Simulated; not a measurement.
# Bands by layer and vacuum level of the (100) face of bcc Cs (4-atom slab), part 3 of 3

Wanted: the bands by layer, the work function or ionisation potential, and valence spectra of the (100) face of bcc Cs (4-atom slab). Spin–orbit coupling is left out of the bands unless a step names it.

DFT, r2SCAN, plane-wave PAW, default files, scalar-relativistic (the session's first sound run).

So far, work function, upper face (eV): step 3 (relaxation) 1.96; step 4 (bands by layer) 1.96.

## Step 5: With RPBE

This step: DFT, RPBE, plane-wave PAW, default files, scalar-relativistic.

The run is repeated with RPBE on the same cell, to see how much the levels hang on the functional.

Input file input.yaml:

```yaml
crystal:
  lattice:
    - [6.067, 0.0, 0.0]
    - [0.0, 6.067, 0.0]
    - [0.0, 0.0, 23.1005]
  atoms:
    - { symbol: Cs, position: [1.0, 1.0, 0.7157852282] }
    - { symbol: Cs, position: [0.5, 0.5, 0.565658752] }
    - { symbol: Cs, position: [1.0, 1.0, 0.434341248] }
    - { symbol: Cs, position: [0.5, 0.5, 0.2842147718] }
kpoints:
  mp_grid: { grid: [6, 6, 1] }
scf:
  occupations: { method: fermi_dirac, width: 0.05 }
  n_extra_bands: 8
hamiltonian:
  xc: rpbe
  pseudopotentials: { kind: paw }
output:
  forces: true
  write_potential: true
  volumetric_format: []
  eigenstates:
    kpoints:
      - [0.5, 0.5, 0.0]
      - [0.475, 0.475, 0.0]
      - [0.45, 0.45, 0.0]
      - [0.425, 0.425, 0.0]
      - [0.4, 0.4, 0.0]
      - [0.375, 0.375, 0.0]
      # [... 40 more points ...]
      - [0.5, 0.42857143, 0.0]
      - [0.5, 0.46428571, 0.0]
    e_range: [-8.0, 4.0]
    unfold:
      supercell_matrix: [[1, 0, 0], [0, 1, 0], [0, 0, 1]]
      layers:
        axis: 3
        edges: [0.129867, 0.368682, 0.467171, 0.532829, 0.631318, 0.870133]
```

Launch:

```
$ dft run input.yaml --threads 2 --pin off --max-ram 4096MiB --backend cpu --events-out ev --progress --plain --runs-dir out
```

Numbers of over 12 decimals in the logs are rounded to 6 here.

Output:

```text
[...]
Crystal: 4 atoms, lattice volume = 850.295 Å³
Basis set: ecut = 420 eV, 16649 PW (Γ), exchange–correlation on 90×90×320 points (8 copies of the dense FFT grid, shifted against one another)
Bands: 26, of which v1, the nominal top of the filled ones, is band 18 counted from 1 (17 counted from 0)
Symmetry: 16 space group operations
[...]
k-points: 10 of 36
[...]
SCF iter   1: F=—  HF=-22721.535598 eV  |F-HF|=—  |Δ(HF+E_count)|=         —  Δρ=1.50e-3  dr2=9.80e-1  ethr=1.77e-3  ⟨swp⟩=11.8  Hψ=1683  notcnv=0
[...]
SCF iter   8: F=-22721.448845 eV  HF=-22721.448845 eV  |F-HF|=4.10e-9  |Δ(HF+E_count)|=   2.15e-7  Δρ=1.53e-6  dr2=9.36e-8  ethr=2.78e-10  ⟨swp⟩=18.4  Hψ=2257  notcnv=0
SCF 1 converged in 8 iterations: F = -22721.448845 eV  dr2 = 9.36e-8
[...]
SCF converged after 8 iterations
Free energy (F): -22721.448845 eV
[...]
Internal energy: -22721.405440 eV  (E = F + TS)
E sigma→0 (E₀):  -22721.427142 eV
Entropy (-TS):   -0.043405 eV (-10.851 meV/atom)
Fermi energy:    0.454003 eV
[...]
--- Forces (eV/Å), atoms counted from 1 ---
  atom   1  Cs     0.00000000     0.00000000     0.02305136
  atom   2  Cs     0.00000000     0.00000000     0.04496494
  atom   3  Cs     0.00000000     0.00000000    -0.04496494
  atom   4  Cs     0.00000000     0.00000000    -0.02305136
  max |Σ_I F_I| component: 1.39e-17 eV/Å
--- Band table (eV; the first three rows and the last of 10) ---
  k-point 0: bands = [... 14 lower, -10.2670, -10.2670, -1.0196, -0.5228, 0.1155, 0.7701, 1.2871, 1.3872, ... 4 higher]
  k-point 1: bands = [... 14 lower, -10.2706, -10.2702, -0.8716, -0.3903, 0.2361, 0.8726, 1.2378, 1.4784, ... 4 higher]
  k-point 2: bands = [... 14 lower, -10.2747, -10.2735, -0.4534, -0.0254, 0.5300, 0.8192, 1.1405, 1.2200, ... 4 higher]
  k-point 9: bands = [... 14 lower, -10.2770, -10.2770, 0.7368, 0.7368, 1.1950, 1.1950, 1.3343, 1.3343, ... 4 higher]
```

The job ended after 77 s (2 threads of AMD EPYC 7R43, shared host; peak memory 1.1 GiB; 2.4 min of CPU time).

Numbers from this step:

| Quantity | Value |
| --- | --- |
| free energy | -22721.4488 eV |
| energy at zero smearing | -22721.4271 eV |
| smearing term TS | 0.04341 eV |
| Fermi energy | 0.4540 eV |
| work function, upper face | 1.942 eV |
| work function, lower face | 1.942 eV |

A(k,E), total over k along the path and E. Zero: Fermi level.

Ten even steps from '0' (0.0 eV⁻¹) to '9' (8.7 eV⁻¹), each cell a mean:
```
899987776665556665444445579998
987766543333333344444444445789
444422211222222222332123455544
012222122211111222235665543110
000022221111111112222221000000
000000222222222222200000000000
000000001222222210000000000000
000000000000000000000000000000
000000000000000000000000000000
000000000000000000000000000000
000000000000000000000000000000
000000000000000000000000000000
000000000000000000000000000000
000000000000000000000000000000
000000000000000000000000000000
000000000000000000000000000000
000000000000000000000000000000
000000000000000000000000000000
000000000000000000000000000000
000000000000000000000000000000
000000000000000000000000000000
000000000000000000000000000000
```
Columns: k along the path (Å⁻¹) from 0 to 1.77; rows upwards: E (eV) from -7.7 to 1.29.

Peaks of A(k,E) at the labelled points: for each region the eleven nearest the zero at most, each over 6 % of that point's highest, and the highest may be left out; weight and spread sum the levels within three half widths or 0.3 eV, so near peaks share levels. Peaks of the spectral function:

```csv
point,weight on,E (eV),A (1/eV),weight near the peak,rms spread of levels (eV)
M,total,0.28,7.027,2,0
M,total,0.9,13.88,6,0.085
M,total,1.24,7.678,4,0.154
M,top,0.28,1.198,0.317,0
M,top,0.76,3.304,1.658,0.093
M,top,0.9,3.266,1.658,0.093
M,top,1.24,1.531,0.945,0.151
M,middle,0.28,1.126,0.333,0
M,middle,0.88,1.628,0.501,0.044
M,middle,1.26,2.167,0.647,0
Γ,total,-1.48,3.351,1,0
Γ,total,-0.98,3.439,1,0
Γ,total,-0.34,3.438,1,0
Γ,total,0.32,3.585,1,0
Γ,total,0.9,5.947,3,0.13
Γ,total,1.18,5.84,3,0.132
Γ,top,-1.48,0.62,0.176,0
Γ,top,-0.98,1.277,0.382,0
Γ,top,-0.34,1.128,0.333,0
Γ,top,0.32,0.721,0.194,0
Γ,top,0.94,1.336,0.716,0.129
Γ,top,1.2,1.988,0.964,0.125
Γ,middle,-1.48,0.572,0.178,0
Γ,middle,-0.34,0.422,0.128,0
Γ,middle,0.32,0.211,0.054,0
Γ,middle,0.84,0.643,0.205,0.032
Γ,middle,1.14,0.231,0.074,0.111
X,total,-0.3,7.075,2,0
X,total,0,7.206,4,0.149
X,total,0.72,6.918,2,0
X,total,1.16,7.044,2,0
X,top,-0.28,1.313,1.006,0.141
X,top,0,2.311,1.006,0.141
X,top,0.72,2.581,0.765,0
X,top,1.16,1.848,0.511,0
X,middle,-0.3,1.222,0.374,0
X,middle,-0.02,0.423,0.463,0.118
X,middle,0.72,0.603,0.176,0
X,middle,1.16,0.484,0.133,0
```

The planar mean, electrostatic potential oscillates, so the rows of the table below give means over windows of 1 Å about each position, cut where the curve ends. Its maxima inside the range that stand out by 2 % of the span (Å: eV): 8.4: 1.17, 11.6: 0.637, 14.7: 1.17. Its minima: 6.5: -2.26, 10.1: -2.12, 13.0: -2.12, 16.6: -2.26.

From the Fermi level. Table of planar mean, electrostatic potential by z; means over each step:

```
z (Å)  planar mean, electrostatic potential (eV)
    0                                       1.94
    1                                       1.94
    2                                       1.92
    3                                       1.88
    4                                       1.71
    5                                       1.08
    6                                      -1.37
    7                                      -1.61
    8                                      0.841
    9                                     0.0955
   10                                      -1.93
   11                                     -0.355
   12                                     -0.132
   13                                      -1.93
   14                                     -0.171
   15                                      0.942
   16                                      -1.37
   17                                      -1.60
   18                                      0.925
   19                                       1.68
   20                                       1.87
   21                                       1.92
   22                                       1.94
```

Levels are drawn here with a half width of 0.1 eV, so heights of A(k,E) don't compare between steps with other widths.

The two runs compared:

```
                      quantity  this run  base run  difference
work function, upper face (eV)    1.9424    1.9613     -0.0189
work function, lower face (eV)    1.9424    1.9613     -0.0189
```

## Step 6: Maps in the surface zone

This step: DFT, r2SCAN, plane-wave PAW, default files, scalar-relativistic.

Analysers record intensity over the zone at fixed energy, so the same weights are taken on a square grid of wave vectors.

input.yaml, the sections that differ from step 5:

```yaml
hamiltonian:
  xc: r2scan
  pseudopotentials: { kind: paw }
output:
  forces: true
  write_potential: true
  volumetric_format: []
  eigenstates:
    kpoints:
      - [0.3800893, 0.3800893, 0.0]
      - [0.4575781, 0.3800893, 0.0]
      - [-0.464933, 0.3800893, 0.0]
      - [-0.3874442, 0.3800893, 0.0]
      - [-0.3099554, 0.3800893, 0.0]
      - [-0.2324665, 0.3800893, 0.0]
      # [... 37 more points ...]
      - [0.0, -0.0774888, 0.0]
      - [0.0, 0.0, 0.0]
    e_range: [-3.0, 1.5]
    unfold:
      supercell_matrix: [[1, 0, 0], [0, 1, 0], [0, 0, 1]]
      layers:
        axis: 3
        edges: [0.129867, 0.368682, 0.467171, 0.532829, 0.631318, 0.870133]
# crystal, kpoints, scf: as in step 5
```

Output:

```text
[...]
Crystal: 4 atoms, lattice volume = 850.295 Å³
Basis set: ecut = 500 eV, 21541 PW (Γ), exchange–correlation on 180×180×720 points (64 copies of the dense FFT grid, shifted against one another)
Bands: 26, of which v1, the nominal top of the filled ones, is band 18 counted from 1 (17 counted from 0)
Symmetry: 16 space group operations
[...]
k-points: 10 of 36
[...]
SCF iter   1: F=—  HF=-22743.409562 eV  |F-HF|=—  |Δ(HF+E_count)|=         —  Δρ=1.91e-3  dr2=5.94e-1  dr2_τ=7.71e-4  ethr=1.77e-3  ⟨swp⟩=12.1  Hψ=1724  notcnv=0
[...]
SCF iter   8: F=-22743.371747 eV  HF=-22743.371747 eV  |F-HF|=1.45e-8  |Δ(HF+E_count)|=   1.14e-7  Δρ=1.06e-6  dr2=7.68e-8  dr2_τ=1.97e-10  ethr=2.78e-10  ⟨swp⟩=15.3  Hψ=2605  notcnv=0
SCF 1 converged in 8 iterations: F = -22743.371747 eV  dr2 = 7.68e-8
[...]
SCF converged after 8 iterations
Free energy (F): -22743.371747 eV
[...]
Internal energy: -22743.333284 eV  (E = F + TS)
E sigma→0 (E₀):  -22743.352515 eV
Entropy (-TS):   -0.038463 eV (-9.616 meV/atom)
Fermi energy:    0.434205 eV
[...]
--- Forces (eV/Å), atoms counted from 1 ---
  atom   1  Cs     0.00000000     0.00000000     0.00011725
  atom   2  Cs     0.00000000     0.00000000     0.03149623
  atom   3  Cs     0.00000000     0.00000000    -0.03149623
  atom   4  Cs     0.00000000     0.00000000    -0.00011725
  max |Σ_I F_I| component: 4.34e-19 eV/Å
--- Band table (eV; the first three rows and the last of 10) ---
  k-point 0: bands = [... 14 lower, -10.7915, -10.7915, -1.1556, -0.6346, 0.0511, 0.7080, 1.3029, 1.4305, ... 4 higher]
  k-point 1: bands = [... 14 lower, -10.7957, -10.7947, -0.9975, -0.4909, 0.1839, 0.8193, 1.2416, 1.5261, ... 4 higher]
  k-point 2: bands = [... 14 lower, -10.8004, -10.7987, -0.5510, -0.0917, 0.5275, 0.8037, 1.1076, 1.1947, ... 4 higher]
  k-point 9: bands = [... 14 lower, -10.8031, -10.8031, 0.7581, 0.7581, 1.2114, 1.2114, 1.2912, 1.2912, ... 4 higher]
```

Wall time 2.3 min (2 threads); peak memory 2.5 GiB; 4.1 min of CPU time.

Numbers from this step:

```
free energy               : -22743.3717 eV
energy at zero smearing   : -22743.3525 eV
smearing term TS          : 0.03846 eV
Fermi energy              : 0.4342 eV
work function, upper face : 1.961 eV
work function, lower face : 1.961 eV
```

A(k, E = +0.00 eV), top over kx and ky. Zero: Fermi level; centre [0, 0, 0]; axes [1, 0, 0], [0, 1, 0].

Values in eV⁻¹, 12 rows by 16 columns, each cell a mean:
```
0.38 0.45 0.38 0.45 0.73 0.70 0.70 0.57 0.57 0.70 0.70 0.73 0.45 0.38 0.45 0.38
0.49 0.16 0.21 0.46 0.64 1.22 1.58 1.15 1.15 1.58 1.22 0.64 0.46 0.21 0.16 0.49
0.43 0.44 0.40 0.46 0.65 0.60 0.52 0.60 0.60 0.52 0.60 0.65 0.46 0.40 0.44 0.43
0.73 0.65 0.74 0.63 0.34 0.50 0.77 0.75 0.75 0.77 0.50 0.34 0.63 0.74 0.65 0.73
0.44 1.65 1.30 0.40 0.56 0.91 0.46 0.26 0.26 0.46 0.91 0.56 0.40 1.30 1.65 0.44
0.41 1.08 1.10 0.52 0.81 0.40 0.18 0.15 0.15 0.18 0.40 0.81 0.52 1.10 1.08 0.41
0.41 1.08 1.10 0.52 0.81 0.40 0.18 0.15 0.15 0.18 0.40 0.81 0.52 1.10 1.08 0.41
0.44 1.65 1.30 0.40 0.56 0.91 0.46 0.26 0.26 0.46 0.91 0.56 0.40 1.30 1.65 0.44
0.73 0.65 0.74 0.63 0.34 0.50 0.77 0.75 0.75 0.77 0.50 0.34 0.63 0.74 0.65 0.73
0.43 0.44 0.40 0.46 0.65 0.60 0.52 0.60 0.60 0.52 0.60 0.65 0.46 0.40 0.44 0.43
0.49 0.16 0.21 0.46 0.64 1.22 1.58 1.15 1.15 1.58 1.22 0.64 0.46 0.21 0.16 0.49
0.38 0.45 0.38 0.45 0.73 0.70 0.70 0.57 0.57 0.70 0.70 0.73 0.45 0.38 0.45 0.38
```
Columns: kx (Å⁻¹) from -0.642 to 0.642; rows upwards: ky (Å⁻¹) from -0.642 to 0.642.

A(k, E = -0.50 eV), top over kx and ky. Zero: Fermi level; centre [0, 0, 0]; axes [1, 0, 0], [0, 1, 0].

Ten even steps from '_' (0.04 eV⁻¹) to '@' (1.41 eV⁻¹):
```
________..--..::--::..--..________
____________::++++++::____________
____________..==++==..____________
________..==..::::::..==..________
..____..::::@@**==**@@::::..____..
--____==::@@::......::@@::==____--
..::....@@::__......__::@@....::..
::++==::**......::......**::==++::
--++++::==....::--::....==::++++--
::++==::**......::......**::==++::
..::....@@::__......__::@@....::..
--____==::@@::......::@@::==____--
..____..::::@@**==**@@::::..____..
________..==..::::::..==..________
____________..==++==..____________
____________::++++++::____________
________..--..::--::..--..________
```
Columns: kx (Å⁻¹) from -0.642 to 0.642; rows upwards: ky (Å⁻¹) from -0.642 to 0.642.

Levels are drawn here with a half width of 0.08 eV, so heights of A(k,E) don't compare between steps with other widths.

In the map at +0.00 eV the intensity peaks 0.58 Å⁻¹ from the map's centre (the map runs past the first zone), and 35 % of the points pass 30 % of that peak; the grid step of 0.08 Å⁻¹ is coarse against sharp contours.

## Step 7: Another try

In this try the input is made faulty on purpose, to show what that does.

This step: DFT, r2SCAN, plane-wave PAW, default files, scalar-relativistic; changed: hamiltonian.hubbard = {"sites": [{"species": "Cs", "l": "p", "u_eff": 40.0}]}, scf.max_iter = 75.

input.yaml, the sections that differ from step 6:

```yaml
scf:
  occupations: { method: fermi_dirac, width: 0.05 }
  n_extra_bands: 8
  max_iter: 75
hamiltonian:
  xc: r2scan
  pseudopotentials: { kind: paw }
  hubbard: { sites: [{ species: Cs, l: p, u_eff: 40.0 }] }
output:
  forces: true
  write_potential: true
  volumetric_format: []
  dos:
    projected: true
    de: 0.05
    e_range: [-30, 12]
    method: { smearing: { sigma: 0.15, scheme: gaussian } }
# crystal, kpoints: as in step 6
```

Output:

```text
Cs: projections on atomic orbitals take those of the free atom [Kr 4d10] 5s2 5p6 6s1, of charge +0.00 (hamiltonian.pseudopotentials.projection_atoms); the dataset's partial waves leave at most 8.5e-6 of an orbital's norm unspanned inside its sphere
Cs: the file doesn't list 6p, so it is added from the neutral free atom; the dataset's partial waves leave at most 1.9e-4 of an orbital's norm unspanned inside its sphere
[...]
Crystal: 4 atoms, lattice volume = 850.295 Å³
Basis set: ecut = 500 eV, 21541 PW (Γ), exchange–correlation on 180×180×720 points (64 copies of the dense FFT grid, shifted against one another)
Bands: 26, of which v1, the nominal top of the filled ones, is band 18 counted from 1 (17 counted from 0)
Symmetry: 16 space group operations
[...]
k-points: 10 of 36
[...]
SCF iter  10: F=-22732.819177 eV  HF=-22732.819177 eV  |F-HF|=7.94e-8  |Δ(HF+E_count)|=   2.04e-6  Δρ=4.86e-7  dr2=1.88e-8  dr2_τ=5.45e-11  ethr=2.78e-10  ⟨swp⟩=20.3  Hψ=2816  notcnv=0
SCF 1 converged in 10 iterations: F = -22732.819177 eV  dr2 = 1.88e-8
[...]
WARN: The input density's exchange-correlation potential varies sharply where the density is thin. Do not read a vacuum level from v_tot or v_xc, or from such a field of the output density. On a cell that repeats whose density bears no net charge and no dipole along the vacuum's axis use v_es (v_loc + v_h of the components); under efield.dipole_correction with no amplitude use v_es + v_field, which holds any external [...]
SCF converged after 10 iterations
Free energy (F): -22732.819177 eV
[...]
Internal energy: -22732.746545 eV  (E = F + TS)
E sigma→0 (E₀):  -22732.782861 eV
Entropy (-TS):   -0.072632 eV (-18.158 meV/atom)
Fermi energy:    1.499202 eV
[...]
--- Forces (eV/Å), atoms counted from 1 ---
  atom   1  Cs     0.00000000     0.00000000     0.66474975
  atom   2  Cs     0.00000000     0.00000000     0.06194014
  atom   3  Cs     0.00000000     0.00000000    -0.06194014
  atom   4  Cs     0.00000000     0.00000000    -0.66474975
  max |Σ_I F_I| component: 1.11e-16 eV/Å
--- Band table (eV; the first three rows and the last of 10) ---
  k-point 0: bands = [... 14 lower, -10.7851, -10.7851, -0.9440, 0.7715, 1.2113, 1.6423, 1.9463, 2.1627, ... 4 higher]
  k-point 1: bands = [... 14 lower, -10.8755, -10.7929, 0.6262, 1.0499, 1.7327, 1.9784, 2.3410, 2.4300, ... 4 higher]
  k-point 2: bands = [... 14 lower, -10.8494, -10.8341, 0.8235, 0.8465, 1.5507, 1.5935, 2.4575, 2.5514, ... 4 higher]
  k-point 9: bands = [... 14 lower, -10.9385, -10.9385, 0.8779, 0.8779, 1.8234, 1.8234, 2.3815, 2.3815, ... 4 higher]
Occupation matrices written to <dir>
```

Wall time 63 s (2 threads); peak memory 2.7 GiB; 1.9 min of CPU time.

Residual by cycle:

cycle, log10 residual and a bar from the least value:
```
        1       -0.5 ##############################
        2       -1.0 ############################
        3       -1.6 #########################
        4       -3.1 ###################
        5       -3.8 ################
        6       -4.6 #############
        7       -5.5 #########
        8       -6.3 ######
        9       -6.7 ####
       10       -7.7
```

The run finished. A setting was moved off its sound value on purpose, so it serves as a test and not as the result.

The fault put into the input: an enormous or negative U (hamiltonian.hubbard).

The two runs compared:

| quantity | this run | sound run | difference |
| --- | --- | --- | --- |
| smearing term TS (eV) | 0.072632 | 0.038463 | 0.0342 |
| Fermi energy (eV) | 1.4992 | 0.43420 | 1.06 |
| gap by band count (eV) | -0.39289 | -0.70708 | 0.314 |
| share of occupied states in no projected shell (of the occupied states in the window) | 0.0323 | 0.0072 | 0.0251 |
| DOS at the Fermi level (states/eV/cell) | 8.8043 | 4.7567 | 4.05 |
| work function, upper face (eV) | 1.3578 | 1.9613 | -0.604 |
| work function, lower face (eV) | 1.3578 | 1.9613 | -0.604 |

One result that differs is the gap by band count, -0.393 eV against -0.707 eV.

## Step 8: Results

```json
{
  "work function": "1.96 eV"
}
```

The Fermi level of the (100) face of bcc Cs (4-atom slab) lies 1.96 eV below the vacuum. At 1486.7 eV the valence spectrum has its highest listed peak within 13 eV at 11.5 eV (Cs 5p). The shell named is the one with most of the intensity, cross sections included, not always the one with most states there. With RPBE, the work function stays within 0.02 eV. Small or evenly spaced maxima in the DOS and spectra can be ripples of the k-mesh or the slab's few quantum-well levels. Spin–orbit coupling is left out, which matters for the heavy atoms here. The slab's own atoms span 10.0 Å, so bulk bands appear as a few quantum-well levels, and states of the two faces can mix.

[Logs are printed without paths, hosts, clocks, repeated set-up lines and the standing remarks that a program may print on its own settings, such as how far it seeks lower states.]

[Hosts, paths, dates, database ids (printed as entryN), source tags and the programs' standing remarks are cut or masked in the printed files.]

[Maps of the electrostatic potential energy from the program leave out the sawtooth potential of an applied field or a dipole correction, so their vacuum need not be flat; work functions include it.]
